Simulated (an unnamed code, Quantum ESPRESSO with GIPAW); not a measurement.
# From a field gradient to a quadrupolar line: 17O in TeO2

A plane-wave PAW calculation (PBEsol, the unnamed code) gives this electric field gradient, in 10²¹ V/m² and Cartesian axes, at one O site of TeO2 (atom 5; bound to Te2; site symmetry 1):

```
     -1.3059        6.9622       -7.3350
      6.9622       -2.1363       -3.6209
     -7.3350       -3.6209        3.4422
```

17O has spin 5/2, Q = -0.02558 barn and |γ|/2π = 5.7742 MHz/T. The cell is the P4_12_12 form of a database entry, atoms relaxed, static and at 0 K, with no spin-orbit coupling beside its heavy atoms. The PAW files were made for PBE.

**Task.** Find C_Q, η_Q and ν_Q, and the shift and width of the central transition under fast MAS at 14.1 T and 16.4 T.

1. The tensor is symmetric and traceless. Its eigenvalues, ordered by size, are V_xx = -2.9826, V_yy = -9.3610 and V_zz = 12.3436.

2. η_Q = (V_xx − V_yy)/V_zz = 0.517.

3. C_Q = eQV_zz/h. One unit of 10²¹ V/m² with one barn gives 24.18 MHz, so C_Q = 24.18 × −0.02558 × 12.3436 = -7.635 MHz. A spectrum shows its size, not its sign.

4. ν_Q = 3C_Q/[2I(2I−1)] = 1.145 MHz in size, and P_Q = |C_Q|√(1 + η²/3) = 7.967 MHz.

5. The resonances lie at ν0 = 81.42 and 94.70 MHz, so ν_Q/ν0 is 0.014 at most and second order holds. The centre of gravity moves by δ_Q = −(3/40)(P_Q/ν0)² F × 10⁶ ppm, with F = [I(I+1) − 3/4]/[I²(2I−1)²] = 0.08: -57.5 ppm at 14.1 T and -42.5 ppm at 16.4 T.

6. Summing the second-order term over orientations gives a full width of 133 ppm (11 kHz) and 98.6 ppm (9.3 kHz). In ppm both fall as 1/B²: (14.1/16.4)² = 0.739. The spinning rate must pass the static width for this shape to show cleanly.

Cost of the run (unnamed code, SCF and fields at the nuclei, PBEsol, TeO2, 12 atoms, k-mesh 6×6×4, cutoff 420 eV): 8.4 s of wall time on 4 threads of Arm Neoverse V1, shared host.

[Banner, clock, file and message-heading lines were taken out of the pw.x and gipaw.x logs.]

[Logs are printed without paths, hosts, clocks, repeated set-up lines and the standing remarks that a program may print on its own settings, such as how far it seeks lower states.]

[Hosts, paths, dates, database ids (printed as entryN), source tags and the programs' standing remarks are cut or masked in the printed files.]

[This study's Quantum ESPRESSO runs used a patched development version (8.0dev).]
